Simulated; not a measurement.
**GdAl2: which magnetic order is lowest**

Wanted: the moments of GdAl2 and the energy of each order that was tried.

Method: PBEsol with U = 6 eV on Gd f; plane-wave spin-polarised DFT, collinear, default PAW files, self-consistent single point.

In doubt: warnings of the run leave room for a lower electronic state (steps 3, 4, 5, 6), so energies may not be the lowest and differences between runs may mislead.

## Step 1: The structure

The structure is cubic, space group Fd-3m (No. 227). The conventional cell has a = 7.884 Å, b = 7.884 Å, c = 7.884 Å, α = 90.00°, β = 90.00°, γ = 90.00°. Gd has 12 Al at 3.27 Å and 4 Gd at 3.41 Å nearest. Nearest to Al lie 6 Al at 2.79 Å and 6 Gd at 3.27 Å. Farther neighbours are not listed.

Structure file:

```cif
data_structure
_symmetry_space_group_name_H-M 'P 1'
_symmetry_Int_Tables_number 1
_cell_length_a 5.5751
_cell_length_b 5.5751
_cell_length_c 5.5751
_cell_angle_alpha 60.000
_cell_angle_beta 60.000
_cell_angle_gamma 60.000
_cell_volume 122.53
loop_
_atom_site_label
_atom_site_type_symbol
_atom_site_fract_x
_atom_site_fract_y
_atom_site_fract_z
_atom_site_occupancy
Gd1 Gd 0.50000 0.50000 0.50000 1
Gd2 Gd 0.75000 0.75000 0.75000 1
Al3 Al 0.12500 0.12500 0.12500 1
Al4 Al 0.62500 0.12500 0.12500 1
Al5 Al 0.12500 0.62500 0.12500 1
Al6 Al 0.12500 0.12500 0.62500 1
```

## Step 2: Start 1: ferro ++

The first start has every moment pointing the same way.

input.yaml

```yaml
crystal:
  lattice:
    - [0.0, 3.9421939115, 3.9421939115]
    - [3.9421939115, 0.0, 3.9421939115]
    - [3.9421939115, 3.9421939115, 0.0]
  atoms:
    - { symbol: Gd, position: [0.5, 0.5, 0.5], spin: 7.0 }
    - { symbol: Gd, position: [0.75, 0.75, 0.75], spin: 7.0 }
    - { symbol: Al, position: [0.125, 0.125, 0.125] }
    - { symbol: Al, position: [0.625, 0.125, 0.125] }
    - { symbol: Al, position: [0.125, 0.625, 0.125] }
    - { symbol: Al, position: [0.125, 0.125, 0.625] }
magnetization:
  spin_polarized: true
kpoints:
  mp_grid: { grid: [8, 8, 8] }
hamiltonian:
  xc: pbesol
  hubbard:
    sites: [{ species: Gd, l: f, u_eff: 6.0 }]
    projectors: ortho-atomic
scf:
  occupations: { method: fermi_dirac, width: 0.15 }
checkpoint:
  write: ground.run
  compress: false
  write_wavefunctions: false
  write_every: 100000
```

Launch:

```console
> dft run input.yaml --threads 4 --pin off --max-ram 15360MiB --backend cpu --events-out ev --progress --plain --runs-dir out
```

Numbers of over 12 decimals in the logs are rounded to 6 here.

The log of the run:

```text
band count auto-derived: 39 (N_el = 48.0; filled up to band 24; 38 by the electrons, moments and atoms)
Engine: dft, aarch64-unknown-linux-gnu
Pseudopotentials: kind: paw
Pseudopotential: Gd, paw, valence charge 18, recommended cutoff 420 eV (normal), Gd.paw
Pseudopotential: Al, paw, valence charge 3, recommended cutoff 420 eV (normal), Al.paw
Functional definition: PBEsol
  exchange = pbesol_x
  correlation = pbesol_c
Crystal: 6 atoms, lattice volume = 122.530 Å³
Basis set: ecut = 420 eV, 2421 PW (Γ)
Bands: 39, of which v1, the nominal top of the filled ones, is band 24 counted from 1 (23 counted from 0)
Symmetry: 48 space group operations
Space group: Fd-3m (ITA 227), of the structure as read, at distance tolerance 5.0e-5 Å
Magnetic group: BNS 227.128 (UNI 1630), of the structure as read, at distance tolerance 5.0e-5 Å
k-points: 29 of 512
Non-local potential: Gd, projectors of the file, l = 0: 3, l = 1: 2, l = 2: 2, l = 3: 3
Non-local potential: Al, projectors of the file, l = 0: 2, l = 1: 2, l = 2: 1
PAW form: soft (Blöchl's): semilocal exchange-correlation on the pseudo side does not see the compensation charge
PAW frozen core: Gd, regenerated for the run's functional, and the local potential with it (the file was generated under x = pbe(κ = 0.804, μ = 0.219515), c = pbe(β = 0.066725))
PAW frozen core: Al, regenerated for the run's functional, and the local potential with it (the file was generated under x = pbe(κ = 0.804, μ = 0.219515), c = pbe(β = 0.066725))
PAW one-centre angular grid: Gd, 590 points (default); XC on 64 Gauss nodes
PAW one-centre angular grid: Al, 110 points (default); XC on 64 Gauss nodes
Initial density: superposition of atomic densities (chi_scale 0.1, normalization cell)
Starting moments: Σ|m| = 14 μB on 2 of 6 sites
Initial wavefunctions: pseudopotential atomic-orbital guess
Functional: x = pbesol(κ = 0.804, μ = 0.123457), c = pbesol(β = 0.046)
SCF iter   1: F=—  HF=-20555.186431 eV  |F-HF|=—  |Δ(HF+E_count)|=         —  Δρ=4.35e-2 (↑1.02e-2 ↓4.35e-2)  dr2=2.61e0  dr2_m=5.89e-1  M=14.511 μB ∫|m|=14.623 μB  β_m=0.30  ethr=3.10e-3  ⟨swp⟩=7.7  Hψ=10171  notcnv=0
Mixer restart at iter 1: flushing history
preconditioner: auto → Kerker (q_TF=auto, 2.334 Å⁻¹)  [metal: Δε(μ)=0.015 eV  Ē_g=11.933 eV  σ=0.150 eV  W_gap=0.02  n_scr=26 (ndim 8)  ℏωp=22.3 eV  f_vac=0.000  D(μ)=3.04/eV (n_scr^D=14)]
spin=Collinear: Kerker preconditioning applied to the charge; magnetization (m = ρ↑ − ρ↓) channel mixes plain (no charge-response kernel on spin).
SCF iter   2: F=—  HF=-20556.058991 eV  |F-HF|=—  |Δ(HF+E_count)|=   8.73e-1  Δρ=3.34e-2 (↑1.03e-2 ↓3.34e-2)  dr2=1.32e0  dr2_m=4.23e-1  M=14.607 μB ∫|m|=14.742 μB  β_m=0.59  ethr=3.10e-3  ⟨swp⟩=3.0  Hψ=4281  notcnv=0
SCF iter   3: F=—  HF=-20557.244286 eV  |F-HF|=—  |Δ(HF+E_count)|=    1.19e0  Δρ=6.12e-3 (↑6.12e-3 ↓5.15e-3)  dr2=1.56e-1  dr2_m=1.31e-3  M=14.792 μB ∫|m|=14.989 μB  β_m=0.56  ethr=2.74e-3  ⟨swp⟩=3.9  Hψ=4910  notcnv=0  defer=2
SCF iter   4: F=—  HF=-20557.159612 eV  |F-HF|=—  |Δ(HF+E_count)|=   8.47e-2  Δρ=1.80e-3 (↑1.80e-3 ↓1.65e-3)  dr2=1.09e-2  dr2_m=1.51e-3  M=14.857 μB ∫|m|=15.071 μB  β_m=0.78  ethr=3.26e-4  ⟨swp⟩=3.4  Hψ=5505  notcnv=0  defer=1
SCF iter   5: F=—  HF=-20557.167832 eV  |F-HF|=—  |Δ(HF+E_count)|=   8.22e-3  Δρ=1.34e-3 (↑8.23e-4 ↓1.34e-3)  dr2=2.44e-3  dr2_m=9.84e-4  M=14.876 μB ∫|m|=15.099 μB  β_m=0.89  ethr=2.28e-5  ⟨swp⟩=2.0  Hψ=4387  notcnv=0
SCF iter   6: F=—  HF=-20557.170277 eV  |F-HF|=—  |Δ(HF+E_count)|=   2.44e-3  Δρ=1.33e-4 (↑1.25e-4 ↓1.33e-4)  dr2=7.36e-5  dr2_m=1.14e-6  M=14.891 μB ∫|m|=15.121 μB  β_m=0.90  ethr=5.09e-6  ⟨swp⟩=2.1  Hψ=3766  notcnv=0
SCF iter   7: F=—  HF=-20557.170254 eV  |F-HF|=—  |Δ(HF+E_count)|=   2.25e-5  Δρ=3.34e-5 (↑2.67e-5 ↓3.34e-5)  dr2=4.54e-6  dr2_m=3.98e-7  M=14.892 μB ∫|m|=15.123 μB  β_m=0.95  ethr=1.53e-7  ⟨swp⟩=2.0  Hψ=3476  notcnv=0
SCF iter   8: F=—  HF=-20557.170254 eV  |F-HF|=—  |Δ(HF+E_count)|=   5.32e-7  Δρ=8.71e-6 (↑3.37e-6 ↓8.71e-6)  dr2=7.52e-8  dr2_m=3.13e-8  M=14.893 μB ∫|m|=15.123 μB  β_m=0.96  ethr=9.46e-9  ⟨swp⟩=2.0  Hψ=3712  notcnv=0
SCF iter   9: F=-20557.170254 eV  HF=-20557.170254 eV  |F-HF|=4.18e-10  |Δ(HF+E_count)|=   9.02e-8  Δρ=8.32e-7 (↑7.61e-7 ↓8.32e-7)  dr2=1.54e-9  dr2_m=2.59e-10  M=14.893 μB ∫|m|=15.123 μB  ethr=1.57e-10  ⟨swp⟩=1.0  Hψ=6276  notcnv=0
SCF 1 converged in 9 iterations: F = -20557.170254 eV  dr2 = 1.54e-9
  greatest PAW one-centre occupation: 0.998 electrons in one spin orbital (limit 2), on the Gd atom at site 1 (counted from 0), in its partial waves of l = 0
SCF converged after 9 iterations
Magnetization: 14.8926 μB (31.4463 up, 16.5537 down)
Absolute magnetization: 15.1237 μB (∫|ρ↑−ρ↓|, with the PAW one-centre terms)
Spin contamination: 0.0778 ħ² per cell (⟨S²⟩ above its minimum at these occupations)
Per-site moments (μB) at R_I (Å): [(7.262478, 1.348336), (7.262478, 1.348336), (-0.019843, 1.149865), (-0.019843, 1.149865), (-0.019843, 1.149865), (-0.019843, 1.149865)]
Free energy (F): -20557.170254 eV
Harris-Foulkes:  -20557.170254 eV  (|F-HF|=4.18e-10)
Internal energy: -20556.955051 eV  (E = F + TS)
E sigma→0 (E₀):  -20557.062652 eV
Entropy (-TS):   -0.215203 eV (-35.867 meV/atom)
Fermi energy:    10.732714 eV
--- Per-component energies (eV) ---
  E_band       = -84.755610
  E_kinetic    = 906.245984
  E_local      = -5069.005683  (includes V_loc(G=0)·N_el)
  E_nonlocal   = 614.999174
  E_hartree    = 2175.585590
  E_xc         = -624.546246
  E_vxc        = -626.195363  (∫ρ·V_xc dr)
  E_hubbard    = 0.152841  (on-site DFT+U / exact-exchange correction)
  E_vhub       = -41.758369  (the Hubbard potential's part of the band-sum identity)
  E_paw        = -14508.131330  (= ΣΔE_a)
  E_vpaw       = -220.211690  (= ΣTr[D̂ρ^β])
  E_aug_tail   = -0.000010  (compensation charges beyond the density's cutoff)
  E_ewald      = -4053.654270
  E_core_change = 1.398898  (= ΣΔE_core)
  E_smearing   = -0.215203  (= −TS)
  E_closure    = -0.000000  (closes the sum)
  Σ components = -20557.170254   (vs F -20557.170254, Δ=0.00e0)
Occupation matrices written to <dir>
```

Wall time 5.5 s (4 threads of Arm Neoverse V2, shared host); peak memory 0.62 GiB; 18 s of CPU time.

The column dr2 measures how far the density is from self-consistency, as an energy; F and HF (Harris–Foulkes) agree once it is small.

Site moment by atom:

```tsv
atom	site moment (μB)
Gd1	7.26
Gd2	7.26
Al3	-0.02
Al4	-0.02
Al5	-0.02
Al6	-0.02
```

The run ends ferromagnetic, with moments up to 7.26 μB.

## Step 3: Order 2, typed as antiferro +−

Opposed moments come next; the k mesh has the same density, so that energies compare.

Edit input.yaml of step 2 so:

```diff
@@ -7,3 +7,3 @@
     - { symbol: Gd, position: [0.5, 0.5, 0.5], spin: 7.0 }
-    - { symbol: Gd, position: [0.75, 0.75, 0.75], spin: 7.0 }
+    - { symbol: Gd, position: [0.75, 0.75, 0.75], spin: -7.0 }
     - { symbol: Al, position: [0.125, 0.125, 0.125] }
```

The log of the run:

```text
[...]
Crystal: 6 atoms, lattice volume = 122.530 Å³
Basis set: ecut = 420 eV, 2421 PW (Γ)
Bands: 39, of which v1, the nominal top of the filled ones, is band 24 counted from 1 (23 counted from 0)
Symmetry: 24 space group operations
[...]
k-points: 29 of 512 (time reversal used)
[...]
Starting moments: Σ|m| = 14 μB on 2 of 6 sites
Starting magnetic order: antiferromagnet; an inversion exchanges its spin sublattices: spin-degenerate at every k-point
[...]
SCF iter   1: F=—  HF=-20555.114931 eV  |F-HF|=—  |Δ(HF+E_count)|=         —  Δρ=3.21e-2 (↑3.21e-2 ↓3.21e-2)  dr2=2.71e0  dr2_m=6.13e-1  M=-0.000 μB ∫|m|=14.481 μB  β_m=0.30  ethr=3.10e-3  ⟨swp⟩=6.8  Hψ=10890  notcnv=0
[...]
SCF iter   9: F=-20557.123712 eV  HF=-20557.123712 eV  |F-HF|=7.68e-9  |Δ(HF+E_count)|=   7.30e-8  Δρ=3.11e-6 (↑2.38e-6 ↓3.11e-6)  dr2=1.21e-8  dr2_m=5.58e-9  M=0.000 μB ∫|m|=14.815 μB  ethr=2.08e-10  ⟨swp⟩=1.1  Hψ=6178  notcnv=0
SCF 1 converged in 9 iterations: F = -20557.123712 eV  dr2 = 1.21e-8
[...]
WARN: an SCF from ferromagnetic starting moments (-7.00, -7.00, 0.00, 0.00, 0.00, 0.00 Bohr magnetons, atom by atom) was not made, by what the run has read of turns of its moments that order reads lower: the deck asks for what bars it, or types moments that do (magnetization.spin_polarized, in the input reference, names some of the keys), or the run goes by scf.lower_state_search: light, the default, which as a rule tries one only behind a close that has lost an order of both signs, or on which an open d or half-filled 4f shell of a PAW file has lost a moment that was set nearer to Hund's than to what is left; [rest of the remark cut]
SCF converged after 9 iterations
Magnetization: 0.0000 μB (24.0000 up, 24.0000 down)
Absolute magnetization: 14.8165 μB (∫|ρ↑−ρ↓|, with the PAW one-centre terms)
[...]
Per-site moments (μB) at R_I (Å): [(7.181595, 1.348336), (-7.181590, 1.348336), (-1.0129738575973394e-7, 1.149865), (-1.0129738579757339e-7, 1.149865), (-1.0129738593741223e-7, 1.149865), (-1.0129738586059858e-7, 1.149865)]
Free energy (F): -20557.123712 eV
[...]
Internal energy: -20556.880632 eV  (E = F + TS)
E sigma→0 (E₀):  -20557.002172 eV
Entropy (-TS):   -0.243079 eV (-40.513 meV/atom)
Fermi energy:    10.711632 eV
[...]
Occupation matrices written to <dir>
```

Run time: 7.5 s. Hardware: 4 threads; peak memory 0.59 GiB; 28 s of CPU time.

Site moment by atom:

```tsv
atom	site moment (μB)
Gd1	7.18
Gd2	-7.18
Al3	0.00
Al4	0.00
Al5	0.00
Al6	0.00
```

The run ends antiferromagnetic, with moments up to 7.18 μB, 7.76 meV an atom above the first run in free energy.

## Step 4: Start 3: antiferro q=(0,0,1/2) +−−+

Wavevectors q are in fractions of the reciprocal vectors of the first cell as typed.

This order needs a doubled cell of 12 atoms.

input.yaml, the sections that differ from step 3:

```yaml
crystal:
  lattice:
    - [0.0, 3.9421939115, 3.9421939115]
    - [3.9421939115, 0.0, 3.9421939115]
    - [7.884387823, 7.884387823, 0.0]
  atoms:
    - { symbol: Gd, position: [0.5, 0.5, 0.25], spin: 7.0 }
    - { symbol: Gd, position: [0.5, 0.5, 0.75], spin: -7.0 }
    - { symbol: Gd, position: [0.75, 0.75, 0.375], spin: -7.0 }
    - { symbol: Gd, position: [0.75, 0.75, 0.875], spin: 7.0 }
    - { symbol: Al, position: [0.125, 0.125, 0.0625] }
    - { symbol: Al, position: [0.125, 0.125, 0.5625] }
    - { symbol: Al, position: [0.625, 0.125, 0.0625] }
    - { symbol: Al, position: [0.625, 0.125, 0.5625] }
    - { symbol: Al, position: [0.125, 0.625, 0.0625] }
    - { symbol: Al, position: [0.125, 0.625, 0.5625] }
    - { symbol: Al, position: [0.125, 0.125, 0.3125] }
    - { symbol: Al, position: [0.125, 0.125, 0.8125] }
kpoints:
  mp_grid: { grid: [8, 8, 4] }
# magnetization, hamiltonian, scf, checkpoint: as in step 3
```

The log of the run:

```text
[...]
Crystal: 12 atoms, lattice volume = 245.061 Å³
Basis set: ecut = 420 eV, 4813 PW (Γ)
Bands: 78, of which v1, the nominal top of the filled ones, is band 48 counted from 1 (47 counted from 0)
Symmetry: 12 space group operations
[...]
k-points: 35 of 256
[...]
Free energy (F): -41114.221045 eV
[...]
Internal energy: -41113.747203 eV  (E = F + TS)
E sigma→0 (E₀):  -41113.984124 eV
Entropy (-TS):   -0.473842 eV (-39.487 meV/atom)
Fermi energy:    10.717536 eV
[...]
Occupation matrices written to <dir>
[key lines of the parts left out:]
SCF converged after 13 iterations (7 of them in the search for the orbital order of the open f shells)
Magnetization: -0.0000 μB (48.0000 up, 48.0000 down)
```

The job ended after 54 s (4 threads; peak memory 1.6 GiB).

Site moment by atom:

```tsv
atom	site moment (μB)
Gd1	7.17
Gd2	-7.17
Gd3	-7.17
Gd4	7.17
Al5	-0.01
Al6	0.01
Al7	-0.01
Al8	0.01
Al9	-0.01
Al10	0.01
Al11	0.00
Al12	0.00
```

The run ends antiferromagnetic, with moments up to 7.17 μB, 9.96 meV an atom above the first run in free energy.

## Step 5: Start 4: antiferro q=(0,1/2,1/2) +−+−

The density is converged from the given moments; the state reached depends on that start.

This order needs a doubled cell of 12 atoms.

This run holds the same structure in another cell (b 5.575 → 11.150 Å, c 11.150 → 9.656 Å, α 60.0 → 30.0°, β 60.0 → 54.7°).

input.yaml, the sections that differ from step 4:

```yaml
crystal:
  lattice:
    - [0.0, 3.9421939115, 3.9421939115]
    - [7.884387823, 0.0, 7.884387823]
    - [7.884387823, 3.9421939115, 3.9421939115]
  atoms:
    - { symbol: Gd, position: [0.5, 0.0, 0.5], spin: 7.0 }
    - { symbol: Gd, position: [0.5, 0.5, 0.5], spin: -7.0 }
    - { symbol: Gd, position: [0.75, 0.0, 0.75], spin: 7.0 }
    - { symbol: Gd, position: [0.75, 0.5, 0.75], spin: -7.0 }
    - { symbol: Al, position: [0.125, 0.0, 0.125] }
    - { symbol: Al, position: [0.125, 0.5, 0.125] }
    - { symbol: Al, position: [0.625, 0.0, 0.125] }
    - { symbol: Al, position: [0.625, 0.5, 0.125] }
    - { symbol: Al, position: [0.125, 0.25, 0.125] }
    - { symbol: Al, position: [0.125, 0.75, 0.125] }
    - { symbol: Al, position: [0.125, 0.75, 0.625] }
    - { symbol: Al, position: [0.125, 0.25, 0.625] }
kpoints:
  mp_grid: { grid: [8, 4, 8] }
# magnetization, hamiltonian, scf, checkpoint: as in step 4
```

The log of the run:

```text
[...]
Free energy (F): -41114.271001 eV
[...]
Internal energy: -41113.812909 eV  (E = F + TS)
E sigma→0 (E₀):  -41114.041955 eV
Entropy (-TS):   -0.458092 eV (-38.174 meV/atom)
Fermi energy:    10.729728 eV
[...]
Occupation matrices written to <dir>
[key lines of the parts left out:]
SCF converged after 13 iterations (7 of them in the search for the orbital order of the open f shells)
Magnetization: 0.0000 μB (48.0000 up, 48.0000 down)
```

Run time: 100 s. Hardware: 4 threads; peak memory 2.3 GiB.

The run ends antiferromagnetic, with moments up to 7.21 μB, 5.79 meV an atom above the first run in free energy.

## Step 6: Start 5: antiferro q=(0,0,1/2) +−+−

A self-consistent run from these starting moments shows which magnetic state they lead to.

The cell is doubled to 12 atoms to hold this order.

input.yaml, the sections that differ from step 5:

```yaml
crystal:
  lattice:
    - [0.0, 3.9421939115, 3.9421939115]
    - [3.9421939115, 0.0, 3.9421939115]
    - [7.884387823, 7.884387823, 0.0]
  atoms:
    - { symbol: Gd, position: [0.5, 0.5, 0.25], spin: 7.0 }
    - { symbol: Gd, position: [0.5, 0.5, 0.75], spin: -7.0 }
    - { symbol: Gd, position: [0.75, 0.75, 0.375], spin: 7.0 }
    - { symbol: Gd, position: [0.75, 0.75, 0.875], spin: -7.0 }
    - { symbol: Al, position: [0.125, 0.125, 0.0625] }
    - { symbol: Al, position: [0.125, 0.125, 0.5625] }
    - { symbol: Al, position: [0.625, 0.125, 0.0625] }
    - { symbol: Al, position: [0.625, 0.125, 0.5625] }
    - { symbol: Al, position: [0.125, 0.625, 0.0625] }
    - { symbol: Al, position: [0.125, 0.625, 0.5625] }
    - { symbol: Al, position: [0.125, 0.125, 0.3125] }
    - { symbol: Al, position: [0.125, 0.125, 0.8125] }
kpoints:
  mp_grid: { grid: [8, 8, 4] }
# magnetization, hamiltonian, scf, checkpoint: as in step 5
```

The log of the run:

```text
[...]
Crystal: 12 atoms, lattice volume = 245.061 Å³
Basis set: ecut = 420 eV, 4813 PW (Γ)
Bands: 78, of which v1, the nominal top of the filled ones, is band 48 counted from 1 (47 counted from 0)
[... 1 set-up line left out ...]
[...]
k-points: 35 of 256
[...]
Free energy (F): -41114.318903 eV
[...]
Internal energy: -41113.857755 eV  (E = F + TS)
E sigma→0 (E₀):  -41114.088329 eV
Entropy (-TS):   -0.461148 eV (-38.429 meV/atom)
Fermi energy:    10.710597 eV
[...]
Occupation matrices written to <dir>
[key lines of the parts left out:]
SCF converged after 13 iterations (7 of them in the search for the orbital order of the open f shells)
Magnetization: -0.0000 μB (48.0000 up, 48.0000 down)
```

Elapsed: 55 s, on 4 threads; peak memory 1.6 GiB; 3.6 min of CPU time.

The run ends antiferromagnetic, with moments up to 7.25 μB, 1.80 meV an atom above the first run in free energy.

## Step 7: Ranking

Lowest of the starts tried; no proof of the ground state. Ranking, by row:

```tsv
typed order	final state	order kept	energy over the lowest (meV an atom)	energy (meV a magnetic atom)	largest moment (μB)	net moment (μB a cell)	atoms
ferro ++	ferromagnetic	yes	0	0	7.262	14.89	6
antiferro q=(0,0,1/2) +-+-	antiferromagnetic	yes	1.8	5.401	7.247	0	12
antiferro q=(0,1/2,1/2) +-+-	antiferromagnetic	yes	5.792	17.38	7.212	0	12
antiferro +-	antiferromagnetic	yes	7.757	23.27	7.182	0	6
antiferro q=(0,0,1/2) +--+	antiferromagnetic	yes	9.955	29.87	7.166	0	12
```

## Step 8: Do the couplings give these energies?

Couplings from a run on the lowest state (constrained moments), for some of the shells:

```tsv
pair	distance (Å)	mean J (meV)	range within the shell (meV)
Gd–Gd	3.41	4.36	0
Gd–Gd	5.58	0.145	0
Gd–Gd	6.54	-0.776	0
Gd–Gd	7.88	0.121	0
Gd–Gd	8.59	-0.00626	0
Gd–Gd	9.66	0.0810	0
Gd–Gd	10.24	0.168	0.28
```

With E = −Σ J e·e over ordered pairs, summed pair by pair out to 11.15 Å, the orders cost (meV a magnetic atom):

```tsv
typed order	self-consistent	from the couplings
ferro ++	0.0	0.0
antiferro q=(0,0,1/2) +-+-	5.4	3.9
antiferro q=(0,1/2,1/2) +-+-	17.4	15.7
antiferro +-	23.3	21.5
antiferro q=(0,0,1/2) +--+	29.9	27.9
```

## Step 9: What came out

```json
{
  "lowest state found": "ferromagnetic (typed ferro ++)",
  "largest site moment in that state": "7.26 μB",
  "net moment a cell in that state": "14.9 μB",
  "next state": "antiferromagnetic, 5.40 meV a magnetic atom higher"
}
```

Of the runs that finished, the ferromagnetic state from the start «ferro ++» lies lowest, with moments up to 7.26 μB, 5.4 meV a magnetic atom below the next, an antiferromagnetic state. The moments on Gd change by no more than 2 % between the orders, so they keep their size. The couplings rank the orders as the self-consistent runs do; the largest miss is 1.99 meV, on an order at 29.9 meV. These are free energies at a smearing of 0.15 eV.

To bear in mind: Only free energies at a smearing of 0.15 eV are compared; with states at the Fermi level the differences shift at zero width. Only the starts of this study were tried; further patterns, canted and longer-period orders are not in the ranking. The cell is a computed entry of a database, at its computed volume; whether it is the phase that this substance takes at low temperature was not checked, so the results belong to this structure alone. The 4f shell is half filled, so it carries no orbital moment to first order.

[Logs and program files are shortened in this print: banners, set-up blocks, solver, clock and traceback lines can be left out without a mark of their own.]

[Logs are printed without paths, hosts, clocks, repeated set-up lines and the standing remarks that a program may print on its own settings, such as how far it seeks lower states.]

[Hosts, paths, dates, database ids (printed as entryN), source tags and the programs' standing remarks are cut or masked in the printed files.]

[Where a cell is said to come from a database of computed structures, the database is the Materials Project.]
